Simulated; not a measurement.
# Heat capacity, zero-point energy and entropy of ScHg from moments of its phonon spectrum

Thermodynamic tables for a compound are often filled from a single Debye temperature, because one number is easier to carry than a whole phonon spectrum. ScHg is a demanding case. It is a metal with the CsCl structure, and its mercury atom is between four and five times as heavy as its scandium atom. The question is how well one parameter, fixed by the mean square frequency, gives the heat capacity at 100 K, the zero-point energy and the entropy at 250 K.

| quantity | symbol | value | unit | origin |
| --- | --- | --- | --- | --- |
| Debye temperature that reproduces the mean square frequency of the computed spectrum | Θ_2 | 246.0 | K | computed [1] |
| geometric mean frequency of the spectrum | ν~_log | 94.10 | cm⁻¹ | computed [1] |
| temperature for the heat capacity | T | 100 | K | chosen condition |
| temperature for the entropy | T' | 250 | K | chosen condition |
| arithmetic mean frequency of the spectrum | ⟨ν~⟩ | 114.9 | cm⁻¹ | computed [1] |
| highest frequency of the spectrum | ν~_max | 217.7 | cm⁻¹ | computed [1] |

[1] Computed: unnamed code, DFT PBEsol, scalar-relativistic, plane waves, PAW; PAW set soft_1.

Constants: R = 8.3145 J/(mol K); k_B = 8.6173×10⁻⁵ eV/K; hc/k_B = 1.4388 K per cm⁻¹.

The frequencies come from phonons computed by linear response, with these settings:

The runs behind the computed values (settings):

| task | program | k mesh | q mesh or supercell | cutoff | occupations | volume an atom (Å³) | gap on the mesh (eV) |
| --- | --- | --- | --- | --- | --- | --- | --- |
| phonons by linear response | unnamed code | 12×12×12 | 4×4×4 | 420 eV | methfessel-paxton 0.2 eV | 20.837 | none |

## A student's solution, containing a mistake

> I want the heat capacity at 100 K from an Einstein model with the same mean square frequency as the computed spectrum. The Debye temperature for that mean square is 246.0 K, so
>
> x_E = 246.0/100 = 2.460
>
> Einstein's law for a mole of atoms then gives
>
> C_E = 3R x_E² e^(x_E)/(e^(x_E) − 1)²
>
> C_E = 3 × 8.3145 × 2.460² × e^2.460/(e^2.460 − 1)² = 15.42 J/(mol K)

## The top of the spectrum is not its root mean square

The law and the arithmetic are sound, but the temperature put in is wrong. Θ₂ marks the upper edge of a Debye spectrum, whereas an Einstein model with the same second moment has its one frequency at the root mean square, which lies lower.

Start from a harmonic mode of frequency ω. With x = ħω/k_BT, its heat capacity is

C = k_B x² eˣ/(eˣ − 1)² = k_B (1 − x²/12 + x⁴/240 − …)

The Debye approximation replaces the true spectrum by g ∝ ω² up to a cut-off ω_D. Its averages are

⟨ω²⟩ = (3/5) ω_D², ⟨ω⟩ = (3/4) ω_D

With the first quantum correction, the heat capacity is therefore 3R times 1 − x_D²/20 for Debye and 1 − x_E²/12 for Einstein. Models with the same second moment must agree here, which requires

x_E = √(3/5) x_D

This check would have exposed the mistake. With 2.460 in both places, the corrections are about 0.3 and 0.5.

## Heat capacity at 100 K

The reduced Debye temperature is

x_D = Θ₂/T = 246.0/100 = 2.460

Averaging the mode heat capacity over the Debye spectrum gives, for a mole of atoms,

C_D = 9R I/x_D³, with I = ∫₀^(x_D) t⁴eᵗ/(eᵗ − 1)² dt

For small x_D the integral tends to x_D³/3, and C_D tends to 3R, as it should. Here it is evaluated by Simpson's rule with eight intervals of width 0.3075:

Integrand t⁴eᵗ/(eᵗ − 1)² at 9 even points from 0 to the upper limit (arithmetic):

| t | integrand | Simpson weight |
| --- | --- | --- |
| 0 | 0 | 1 |
| 0.3075 | 0.09381 | 4 |
| 0.6150 | 0.3665 | 2 |
| 0.9225 | 0.7931 | 4 |
| 1.230 | 1.336 | 2 |
| 1.538 | 1.949 | 4 |
| 1.845 | 2.583 | 2 |
| 2.152 | 3.193 | 4 |
| 2.460 | 3.741 | 1 |

Multiply each integrand by its weight, add the products, and take a third of the step times the sum:

I = 3.734

C_D = 9 × 8.3145 × 3.734/2.460³ = 18.77 J/(mol K)

The corrected Einstein calculation is

x_E = √0.6 × 2.460 = 1.906

C_E = 3 × 8.3145 × 1.906² × 6.726/5.726² = 18.59 J/(mol K)

where 6.726 is e^1.906. The two models now lie close together.

## Zero-point energy and the mean frequency

Each mode contributes ħω/2 and each atom brings three modes, so the zero-point energy depends on the first moment. The Debye shape supplies it from Θ₂:

Z = (3/2) ħ⟨ω⟩ = (9/8) k_BΘ₂

Z = (9/8) × 8.6173×10⁻⁵ × 246.0 × 10³ = 23.85 meV per atom

The factor 10³ turns eV into meV. The assumed shape can be tested by converting Θ₂ into a cut-off wavenumber:

ν̃_D = 246.0/1.4388 = 171.0 cm⁻¹

The computed mean is 114.9 cm⁻¹, or 0.672 of this cut-off, where a Debye spectrum would have 0.75. The computed spectrum also reaches 217.7 cm⁻¹, well above the cut-off.

## Entropy at 250 K and the geometric mean

The entropy of a harmonic mode, expanded for small x, is k_B(1 − ln x + x²/24 − …). Averaging the logarithm brings in the geometric mean frequency, whatever the shape of the spectrum:

S = 3R [1 + ln(k_BT′/ħω_log) + ⟨x²⟩/24]

With ⟨x²⟩ = 0.6 (Θ₂/T′)²,

S = 3 × 8.3145 × [1 + ln(250/(1.4388 × 94.10)) + 0.6 × (246.0/250)²/24] = 40.84 J/(mol K)

This formula uses two moments, so it is not a one-parameter model. To see what one parameter would do, note that a Debye spectrum has ω_log = e^(−1/3) ω_D. The Debye temperature that gives the right logarithmic term is then

Θ₀ = e^(1/3) × 1.4388 × 94.10 = 189.0 K

Using Θ₂ in its place would lower the entropy by 3R ln(Θ₂/Θ₀), between 6 and 7 J/(mol K), or about a sixth of the whole.

## What one parameter can carry

| step | symbol | value | unit |
| --- | --- | --- | --- |
| reduced Debye temperature | x_D | 2.460 | – |
| integral of t⁴eᵗ/(eᵗ − 1)² from 0 to the upper limit | I | 3.734 | – |
| Debye heat capacity, a mole of atoms | C_D | 18.77 | J/(mol K) |
| reduced Einstein temperature with the same second moment | x_E | 1.906 | – |
| Einstein heat capacity | C_E | 18.59 | J/(mol K) |
| zero-point energy an atom, Debye shape | Z | 23.85 | meV |
| entropy by the high-temperature series, a mole of atoms | S | 40.84 | J/(mol K) |
| Debye temperature that would give the same high-temperature entropy | Θ_0 | 189.0 | K |
| Debye cut-off that belongs to Θ₂, to hold against the highest and (times ¾) the mean frequency | ν~_D | 171.0 | cm⁻¹ |

The reference values are sums over the full harmonic spectrum from which the moments were taken. The comparison therefore tests the assumed shape of the spectrum, not the density functional.

| quantity | this estimate | held against | unit | estimate less reference |
| --- | --- | --- | --- | --- |
| Debye heat capacity at 100 K, against the sum over the full harmonic spectrum | 18.77 | 19.30 (a) | J/(mol K) | −0.53 (−2.7 %) |
| Einstein heat capacity at 100 K, against the sum over the full harmonic spectrum | 18.59 | 19.30 (a) | J/(mol K) | −0.71 (−3.7 %) |
| zero-point energy an atom, against the sum over the full harmonic spectrum | 23.85 | 21.38 (a) | meV | +2.47 (+11.6 %) |
| entropy at 250 K, against the sum over the full harmonic spectrum | 40.84 | 40.83 (a) | J/(mol K) | +0.010 (+0.0 %) |

(a) Full calculation, as in [1].

Both heat capacities are slightly low, Debye by 2.7 % and Einstein by 3.7 %. The x⁴ term explains the sign: at a fixed mean square, a wider spread of frequencies raises ⟨x⁴⟩ and with it the heat capacity. The Einstein model has no spread and the Debye model has too little, so both freeze out too early on cooling. At high temperature they would agree with the full sum by construction, because Θ₂ fixes the first quantum correction.

The zero-point energy is 11.6 % too high. The frequency ratio shows the cause directly, since 0.75 exceeds 0.672 by about 12 %. The full calculation shows why the spectrum is so wide: slow modes carried mainly by mercury lie below a gap, and fast modes carried mainly by scandium lie above it. The masses alone would make the scandium vibrations about twice as fast, and scandium is also held by stiffer forces.

The entropy agrees with the full sum to about 0.010 J/(mol K), but this agreement is nearly built in: the series holds for any harmonic spectrum at high temperature, and both moments put in come from the spectrum that gives the reference.

For ScHg, then, Θ₂ alone serves for the heat capacity at 100 K to a few per cent. It is poor for the zero-point energy, which needs the arithmetic mean frequency, and for the entropy, which needs the geometric mean.

## The next calculation: letting the crystal expand

All these values are harmonic, hold at the static volume and count only the vibrations. The next step is a quasi-harmonic calculation, with phonons at several volumes and the free energy minimised at each temperature. If the frequencies fall on expansion, as they do on average in most metals, it would raise the entropy at 250 K and slightly lower the zero-point energy. It would also give the heat capacity at constant pressure, which lies above the one at constant volume and is the quantity usually measured.

Measured cost of this study's runs, whether or not they are used above (PBEsol, ScHg, 2 atoms, k-mesh 12×12×12, cutoff 420 eV), all on 4 threads of Arm Neoverse V2, shared host:

| run | q-mesh | runs | wall time |
| --- | --- | --- | --- |
| cell relaxation | – | 2 | 3.1 to 3.4 s each |
| DFPT phonons | 4×4×4 | 1 | 4.4 min |

[Starting structures of one or more of these runs were taken from the Crystallography Open Database.]
